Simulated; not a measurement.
# V_C in SiC (F-43m), charge −1, part 2 of 2

One charge state (−1) of a vacancy in SiC (F-43m), run in a cell of 54 host atoms with 1 C taken out.

Plane-wave PAW DFT, r2SCAN; relaxation and single points of a defect supercell at fixed charge in a uniform background.

So far: The starting structure; Relaxing the atoms, r2SCAN.

### 2. Relaxing the atoms, r2SCAN (continued)

Level of this step: plane-wave PAW DFT, r2SCAN; relaxation of all atoms of a defect supercell at fixed charge in a uniform background; PAW set soft_1.

Relaxation path:

```
step  energy less that of the first step (eV)  largest force component (eV/Å)
   1                                   0.0000                          1.4791
   2                                  -0.9662                          0.8894
   3                                  -1.1455                          0.6151
   4                                  -1.2936                          0.1649
   5                                  -1.3035                          0.0754
   6                                  -1.3065                          0.0728
   7                                  -1.3114                          0.1221
   8                                  -1.2977                          0.3573
   9                                  -1.3191                          0.1179
  10                                  -1.3357                          0.1327
  11                                  -1.3464                          0.0737
  12                                  -1.3479                          0.0547
  13                                  -1.3433                          0.1301
  14                                  -1.3491                          0.0316
  15                                  -1.3496                          0.0197
```

Relaxation steps 8, 13 were tried and not accepted.

The atoms that moved most (Å, from the sites as typed, ahead of the random displacement, the mean shift of all atoms taken out):

```
atom      dx      dy      dz  length
Si44   0.142  -0.138   0.090   0.217
Si32  -0.138   0.139   0.092   0.216
Si28  -0.037  -0.037  -0.069   0.086
Si27   0.034   0.036  -0.062   0.080
 C16  -0.051   0.054   0.010   0.075
 C39   0.053  -0.051   0.009   0.074
 C22  -0.020   0.007  -0.041   0.046
 C24  -0.007   0.021  -0.040   0.046
```

The largest force component ends at 0.0197 eV/Å, within the tolerance of 0.02 eV/Å. The energy fell by 1.35 eV, counted from the randomly displaced start.

Neighbours of the ideal centre at the end:

```
atom  distance (Å)
Si44         1.844
Si32         1.854
Si28         1.936
Si27         1.937
 C39         3.094
 C16         3.103
 C29         3.159
 C26         3.175
 C43         3.205
 C45         3.206
 C24         3.208
 C22         3.210
 C31         3.211
 C33         3.211
 C12         3.213
 C10         3.213
```

### 3. Single point

This run also reports how far each state near the gap is spread, and the spin density at the nuclei.

Contents of qm1_M1.point/input.yaml:

```yaml
crystal:
  checkpoint: "../qm1_M1.relax.run"
  host: checkpoint
total_charge: -1
basis:
  ecutwfc: 500
  xc_grid: 2
hamiltonian:
  xc: r2scan
  pseudopotentials: { kind: paw, paw: { folder: soft_1 } }
kpoints:
  mp_grid: { grid: [2, 2, 2], shift: [0.5, 0.5, 0.5] }
magnetization:
  spin_polarized: true
  initial_magnetization: 1
  spin_locking: { lock_magnetization: hard }
scf:
  occupations: { method: fixed }
  max_iter: 60
output:
  forces: true
  eigenvalues: true
  charged_corrections:
    epsilon: 7.06
    static_epsilon: 10.43
    defect_position: [0.416667, 0.416667, 0.416667]
  eigenstates: { localisation: true }
  populations: true
  efg: {}
  band_densities: [{ bands: [v1, v1] }, { bands: [c1, c1] }]
  write_density: true
  write_potential: true
  volumetric_format: npy
  elf: true
checkpoint:
  read: "../qm1_M1.relax.run"
  write: "../qm1_M1.point.run"
  compress: false
  write_wavefunctions: false
  write_every: 100000
```

The run is started by

```sh
> dft run input.yaml --threads 4 --pin off --max-ram 7536MiB --backend cpu --events-out ev --progress --plain --runs-dir out
```

Numbers of over 12 decimals in the logs are rounded to 6 here.

What it wrote:

```text
[...]
crystal.checkpoint: the structure is that of <dir>, a `relax` run, at its step 15: its result, under r2scan at a charge of -1 e; 53 atoms read, 0 with a starting moment; crystal.structure_sha256 for this input is
[...]
Crystal: 53 atoms, lattice volume = 609.897 Å³
Basis set: ecut = 500 eV, 15473 PW (Γ), exchange–correlation on 144×144×144 points (8 copies of the dense FFT grid, shifted against one another)
Bands: 160, of which v1, the nominal top of the filled ones, is band 107 counted from 1 (106 counted from 0)
Symmetry: 1 space group operations
[...]
k-points: 4 of 8 (time reversal used)
[...]
Stability of the state it starts from, as read at its close in the collinear treatment: not read, because the mixer in use, unlike msr1, does not test its closes by its own steps (another_mixer); its run was given moments
Starting moments: Σ|m| = 1 μB on 53 of 53 sites; this step starts from the density that it was given
[...]
SCF iter   1: F=—  HF=-23796.077183 eV  |F-HF|=—  |Δ(HF+E_count)|=         —  Δρ=2.45e-7 (↑2.45e-7 ↓2.45e-7)  dr2=1.13e-9  dr2_τ=3.12e-12  dr2_m=7.80e-12  M=1.000 μB ∫|m|=1.104 μB  β_m=1.20  ethr=1.67e-12  ⟨swp⟩=3.5  Hψ=2990  notcnv=0
[...]
SCF iter   2: F=-23796.077183 eV  HF=-23796.077183 eV  |F-HF|=5.42e-10  |Δ(HF+E_count)|=  4.44e-10  Δρ=1.89e-7 (↑1.89e-7 ↓1.87e-7)  dr2=6.72e-10  dr2_τ=1.77e-12  dr2_m=2.45e-12  M=1.000 μB ∫|m|=1.104 μB  ethr=1.00e-12  ⟨swp⟩=6.0  Hψ=5270  notcnv=0
SCF 1 converged in 2 iterations: F = -23796.077183 eV  dr2 = 6.72e-10
[...]
this state was not tested for a lower state beside it, because the mixer in use, unlike msr1, does not test its closes by its own steps (another_mixer; see scf.mixing.algorithm and scf.lower_state_search)
SCF converged after 2 iterations
Magnetization: 1.0000 μB (107.0000 up, 106.0000 down)
Absolute magnetization: 1.1065 μB (∫|ρ↑−ρ↓|, with the PAW one-centre terms)
[...]
Per-site moments (μB) at R_I (Å): [(0.000380038, 0.800864), (0.00024, 0.799402), (0.00269818, 0.798734), [... 50 left out ...]
Free energy (F): -23796.077183 eV
[...]
Internal energy: -23796.077183 eV  (E = F + TS)
E sigma→0 (E₀):  -23796.077183 eV
Fermi energy:    10.310920 (↑ 10.311519, ↓ 10.032842) eV
[...]
--- Forces (eV/Å), atoms counted from 1 ---
  atom   1  Si    -0.00281313    -0.00582836    -0.00453495
  atom   2  C      0.00229680    -0.00061418    -0.00005106
  [... 13 atoms left out ...]
  atom  16  C      0.00007286    -0.00373527     0.00857337
  [... 9 atoms left out ...]
  atom  26  C     -0.00121961     0.00302199    -0.00224608
  atom  27  Si     0.00877477    -0.00948686     0.01374950
  atom  28  Si    -0.00865527     0.01003548     0.00554072
  atom  29  C      0.00340156     0.00430569    -0.00453234
  [... 2 atoms left out ...]
  atom  32  Si     0.00439389     0.00653912    -0.01809612
  [... 6 atoms left out ...]
  atom  39  C      0.00154447     0.00561164     0.01765162
  [... 3 atoms left out ...]
  atom  43  C     -0.00256648     0.00274024     0.00357586
  atom  44  Si    -0.01970207    -0.01512660    -0.00676510
  atom  45  C     -0.00389429    -0.00226838     0.00447933
  [... 8 atoms left out ...]
  max |Σ_I F_I| component: 8.34e-3 eV/Å
--- PAW observables at the nuclei: V_zz in 10²¹ V/m², potentials from the cell's mean, atoms counted from 1 ---
  [... 30 lines on atoms farther from the defect left out ...]
  atom  16  C  V_zz =    +1.311878   η = 0.0894   by run symmetry: allowed
            electrostatic potential = -416.354637 V   contact ρ = 866.111479 e/Å³   contact ρ_s (e/Å³): all electrons +0.089497, valence +0.081823
  [... 18 lines on atoms farther from the defect left out ...]
  atom  26  C  V_zz =    +0.393746   η = 0.1458   by run symmetry: allowed
[...]
atom  27  Si V_zz =    +1.326343   η = 0.7218   by run symmetry: allowed
[...]
atom  28  Si V_zz =    +1.261557   η = 0.4669   by run symmetry: allowed
[...]
atom  29  C  V_zz =    +0.444085   η = 0.1106   by run symmetry: allowed
[...]
atom  32  Si V_zz =    -2.167031   η = 0.8688   by run symmetry: allowed
[...]
atom  39  C  V_zz =    +1.316980   η = 0.0918   by run symmetry: allowed
[...]
atom  43  C  V_zz =    -0.231333   η = 0.4513   by run symmetry: allowed
[...]
atom  44  Si V_zz =    -2.156704   η = 0.8715   by run symmetry: allowed
[...]
atom  45  C  V_zz =    -0.181263   η = 0.5013   by run symmetry: allowed
[...]
--- Charged-cell corrections in eV (Makov–Payne, q = -1.000 e, ε = 7.060 of the electrons, 10.430 with the ions) ---
[...]
E_corr1          = +0.347327  (monopole, q²α_M/2εL)
  F Makov-Payne    = n/a  (the rows are of the electrons' constant alone; dft place-levels tells what screens the charge)
[...]
--- Band table (eV; the first three rows and the last of 8) ---
[...]
[... further k-points left out ...]
--- Löwdin populations: 53 sites ---
  site symbol       q [e]    m [muB]
     0     Si      3.0189     0.0017
     1      C      4.9267     0.0012
  [... 13 atoms left out ...]
    15      C      4.8817    -0.0012
  [... 9 atoms left out ...]
    25      C      4.9055     0.0511
    26     Si      3.4436     0.3058
    27     Si      3.4371     0.2376
    28      C      4.9039     0.0447
  [... 2 atoms left out ...]
    31     Si      3.3541     0.0660
  [... 6 atoms left out ...]
    38      C      4.8817    -0.0011
  [... 3 atoms left out ...]
    42      C      4.9173     0.0122
    43     Si      3.3548     0.0660
    44      C      4.9251     0.0201
  [... 8 atoms left out ...]
  spilling = 0.010117 (of n_electrons = 213.000000)
--- Band densities, each state counted as filled ---
  window                                       electrons  max residual (eV)  cut levels
  bands: [v1, v1]                    1.000000 + 1.000000             9.6e-6           0
  bands: [c1, c1]                    1.000000 + 1.000000             1.1e-5           0
```

The job ended after 59 s (4 threads of Arm Neoverse V1, shared host; peak memory 2.8 GiB).

From eigenstates.tsv, first k-point; energies on the run's zero. The participation number counts the atoms that a state is spread over, of 53; bands count from 0.

```
spin  band  energy (eV)  occupation  participation  largest share on  share
down   100        7.325        1.00           39.7               C53   0.05
down   101        7.441        1.00           36.6               C53   0.06
down   102        7.495        1.00           32.7               C53   0.06
down   103        7.891        1.00           35.0               C41   0.04
down   104        7.911        1.00           35.6               C14   0.04
down   105       10.033        1.00           11.7              Si27   0.19
down   106       10.832        0.00           37.9              Si28   0.09
down   107       10.955        0.00           27.2              Si28   0.13
down   108       10.996        0.00           48.3              Si32   0.03
down   109       11.183        0.00           32.2              Si27   0.10
down   110       11.321        0.00           13.4              Si44   0.17
  up   101        7.429        1.00           36.8               C53   0.06
  up   102        7.473        1.00           33.1               C53   0.06
  up   103        7.879        1.00           34.7               C41   0.04
  up   104        7.893        1.00           35.2               C14   0.05
  up   105        9.741        1.00            9.0              Si27   0.26
  up   106       10.312        1.00            7.7              Si28   0.31
  up   107       10.834        0.00           46.2              Si44   0.04
  up   108       10.910        0.00           32.5              Si32   0.08
  up   109       11.064        0.00           47.4              Si27   0.04
  up   110       11.085        0.00           19.1              Si44   0.13
  up   111       11.568        0.00           48.3               Si3   0.04
```

Valence electrons by atom (Löwdin), nearest atoms first, with the excess over far atoms of the same element, which can also hold differences between inequivalent host sites (the log counts sites from 0):

```
atom  distance from the centre (Å)  electrons  excess
Si44                          1.84      3.355   0.336
Si32                          1.85      3.354   0.335
Si28                          1.94      3.437   0.418
Si27                          1.94      3.444   0.425
 C39                          3.09      4.882  -0.045
 C16                          3.10      4.882  -0.045
 C29                          3.16      4.904  -0.023
 C26                          3.17      4.905  -0.021
```

The largest moments in the atoms' spheres: Si27 0.07, Si28 0.06, C26 0.04, C29 0.04, Si44 0.02, Si32 0.02 μB.

Isotropic hyperfine couplings from the contact spin densities (Fermi contact term with core polarisation, no dipolar part), the largest:

```
atom  isotope  distance from the centre (Å)  contact spin density (e/Å³)  A (MHz)
Si27     29Si                          1.94                         2.90   -382.1
Si28     29Si                          1.94                         2.26   -297.5
Si44     29Si                          1.84                        0.625    -82.4
Si32     29Si                          1.85                        0.625    -82.3
 C26      13C                          3.17                        0.407     67.8
 C29      13C                          3.16                        0.321     53.5
Si25     29Si                          4.89                        0.291    -38.3
 Si3     29Si                          4.89                        0.127    -16.7
 C39      13C                          3.09                       0.0906     15.1
 C16      13C                          3.10                       0.0895     14.9
```

Spin density in the ac plane at fractional y = 0.417, through the centre, with atoms of C and Si within 0.45 Å of it.

Ten even steps from '0' (-0.01 e/Å³) to '9' (0.11 e/Å³), each cell a mean:
```
000000001122100000000000000
000000000121100000000000000
000000000111100000000000000
000000000011100000000000000
000000001123100000000000000
000000001222100000000000000
001000000134200000000000000
000000000001210000000000000
000000123310000000000000000
000000136752100000000000000
000000024775210000000000000
000000001344321000000000000
001000000001221100000000000
111100122100011100011110001
110000146520001110011110001
000000137974101100001100000
000000013896321100000000000
000000000244321110000000000
000000000001111100000000000
000000001110000000000000000
000000000244100000011000000
000000000023310000001000000
000000000122100000000100000
000000001122100000000000000
```
Columns run along a (9.5 Å), rows up along c (9.5 Å). Atoms in or near the plane, at fractional coordinates: C at (0.08, 0.08), C at (0.08, 0.42), C at (0.08, 0.75), C at (0.42, 0.08), C at (0.42, 0.75), C at (0.75, 0.08), Si at (0.65, 0.33), C at (0.75, 0.42), C at (0.75, 0.75).

ELF in the ac plane at fractional y = 0.417, through the centre, with atoms of C and Si within 0.45 Å of it. It is the smooth field of the valence electrons, not physical close to the nuclei.

Ten even steps from '_' (0.05) to '@' (0.88), each cell a mean:
```
==############==::==####****####==::==##%%########==::
++==----::::--==++++++==--::::--==++++====--::----==++
@@%%++::____..==%%@@%%++::____..==%%@@%%++::____..==%%
@@@@%%++..____--##@@@@%%++..____--##@@@@%%++..____--##
##++**##++::..--##%%****##++::..--####****##++::..--##
%%::__++%%**--==##%%--__==%%**--==%%%%--__==%%**--==%%
@@%%--==@@@@**==##@@##::--@@@@##==##@@%%----@@@@##==%%
@@@@%%##%%@@%%==++%%@@%%##@@@@%%====@@@@%%##%%@@%%====
==####****####++==**%%##**##%%##==::==############==::
++==--::::--++########**--::----==++++==----::::--==++
@@%%++..____--**@@@@@@**--____..==%%@@@@**::____..==%%
@@@@%%++..__..==##%%##**--..____--##@@@@%%**::____--##
##****##++::--==++====------::::--**%%****##**::..--##
%%::__++%%**++####++::::--**##**++##%%--__--%%##--==%%
@@##--==@@@@####@@%%++::--##@@%%**##@@%%==--%%@@##==##
@@@@%%##%%@@%%++**@@%%++--**@@@@**==%%@@@@##%%@@%%====
==######**##**==--##%%##--==##%%++----**%%########==::
++==--::::::::--++####**--..--++**++==--==--------==++
@@%%++::______--##@@%%**--____::++%%@@%%**::____..==%%
@@@@%%++..____--##@@@@%%++..____--##@@@@@@**::____--##
##****##++::..--####****##++::..--**%%######**::..--##
%%--__==%%##--==##%%--__==%%##--==##%%--__==%%##--==##
@@%%----@@@@##==##@@%%----@@@@##==##@@%%::--%%@@##==##
@@@@%%##%%@@%%====@@@@%%##%%@@%%====@@@@%%##%%@@%%====
```
Columns run along a (9.5 Å), rows up along c (9.5 Å). Atoms in or near the plane, at fractional coordinates: C at (0.08, 0.08), C at (0.08, 0.42), C at (0.08, 0.75), C at (0.42, 0.08), C at (0.42, 0.75), C at (0.75, 0.08), Si at (0.65, 0.33), C at (0.75, 0.42), C at (0.75, 0.75).

Valence density in the ac plane at fractional y = 0.417, through the centre, with atoms of C and Si within 0.45 Å of it. It is the smooth field of the valence electrons, not physical close to the nuclei.

Values in e/Å³, 13 rows by 16 columns, each cell a mean:
```
0.4 0.3 0.3 0.3 0.3 0.3 0.4 0.3 0.3 0.3 0.3 0.4 0.4 0.3 0.3 0.3
0.7 0.4 0.1 0.1 0.2 0.6 0.5 0.2 0.1 0.2 0.5 0.6 0.3 0.1 0.1 0.4
1.3 1.3 0.5 0.2 0.2 0.9 1.4 0.8 0.2 0.2 0.6 1.4 1.1 0.3 0.2 0.4
1.0 1.5 1.2 0.5 0.3 0.7 1.4 1.5 0.7 0.3 0.5 1.3 1.5 1.0 0.4 0.4
0.4 0.5 0.5 0.4 0.3 0.4 0.5 0.6 0.5 0.4 0.3 0.5 0.6 0.5 0.4 0.3
0.5 0.3 0.1 0.1 0.3 0.3 0.3 0.1 0.1 0.2 0.4 0.5 0.2 0.1 0.2 0.4
1.1 1.0 0.3 0.1 0.1 0.2 0.2 0.1 0.1 0.2 0.5 1.2 0.8 0.2 0.1 0.4
1.2 1.6 1.1 0.4 0.3 0.2 0.1 0.2 0.3 0.3 0.6 1.4 1.6 0.9 0.3 0.4
0.6 0.9 0.8 0.5 0.3 0.3 0.2 0.2 0.3 0.4 0.3 0.7 0.9 0.8 0.5 0.3
0.4 0.3 0.2 0.2 0.3 0.4 0.3 0.1 0.1 0.3 0.4 0.4 0.2 0.2 0.2 0.3
0.9 0.6 0.2 0.1 0.2 0.7 0.8 0.3 0.1 0.2 0.5 0.9 0.5 0.1 0.1 0.4
1.2 1.5 0.9 0.3 0.3 0.9 1.5 1.2 0.4 0.2 0.6 1.5 1.4 0.6 0.2 0.4
0.8 1.3 1.2 0.6 0.3 0.6 1.1 1.3 0.8 0.4 0.4 1.0 1.4 1.1 0.5 0.3
```
Columns run along a (9.5 Å), rows up along c (9.5 Å). Atoms in or near the plane, at fractional coordinates: C at (0.08, 0.08), C at (0.08, 0.42), C at (0.08, 0.75), C at (0.42, 0.08), C at (0.42, 0.75), C at (0.75, 0.08), Si at (0.65, 0.33), C at (0.75, 0.42), C at (0.75, 0.75).

From the caveats of place-levels on the r2SCAN run of this state at a 2×2×2 shifted mesh, each cut to its opening words:

- charge −1 (1 μB): it parts from the run at its places by a charge that spreads by about 1.6 Å along one vector (1.3 Å or more is wide), by its potential at epsilon 7.06, taken [...]
- charge −1 (1 μB): a band-filling correction moves a carrier to the host's band edge, which changes its energy by -0.342 eV
- charge −1 (1 μB): its alignment with the host at atomic sites is doubtful: the mean over the far sites moves by +0.0717 eV from their farther parts to their nearer, more than [...]
- charge −1 (1 μB): filled levels lie above empty ones at the fixed electron count
- charge −1 (1 μB): flagged: stability check not made

### 4. Summary of results

```json
{
  "charge": "−1",
  "total moment": "1.00 μB, locked in the input",
  "energy gained in the first finished relaxation of this state as set up": "1.35 eV, from the randomly displaced start",
  "largest displacement from the ideal sites": "0.22 Å",
  "atoms nearest to the centre": "Si 1.84, Si 1.85, Si 1.94, Si 1.94, C 3.09, C 3.10, C 3.16 Å",
  "states at the filling edge": "highest filled above lowest empty"
}
```

At charge −1 the cell relaxes by 1.35 eV from its start (a figure that depends in part on that start) in its first finished relaxation; after the last one (r2SCAN) atoms stand up to 0.22 Å from the ideal sites. place-levels (r2SCAN) holds charge −1 at 1 μB, and puts (0/−1) at 1.95 eV (with band filling) and (−1/−2) at 2.66 eV (with band filling) above the valence top, with a gap of 1.76 eV. The energy fell by 1.350 eV from the randomly displaced start; against the sites as typed, Si44 ends farthest off, by 0.22 Å, once the mean shift is taken out. Against a neutral run at the same places, place-levels reads the difference in charge as wide (1.58 Å where it is widest against the cell, wide from 1.35 Å); the carrier so read can be that of either run. Under r2SCAN at a 2×2×2 shifted mesh, the highest filled level lies above the lowest empty one, over k-points or spin channels, which fixed occupations don't describe. Under r2SCAN at a 2×2×2 shifted mesh, the place-levels run that reads this state adds a band-filling term of -0.34 eV, which it does where it finds carriers beyond a band edge of the host. Keep in mind: r2SCAN makes the gap too small and tends to spread out bound carriers.

[Logs are printed without paths, hosts, clocks, repeated set-up lines and the standing remarks that a program may print on its own settings, such as how far it seeks lower states.]

[Hosts, paths, dates, database ids (printed as entryN), source tags and the programs' standing remarks are cut or masked in the printed files.]

[A defect's name tells the site on which it was built; relaxed atoms can leave that site.]

[For some hosts the program warned that the k-mesh of the response run may be too coarse for force constants and the static dielectric constant; such warnings are not shown here.]
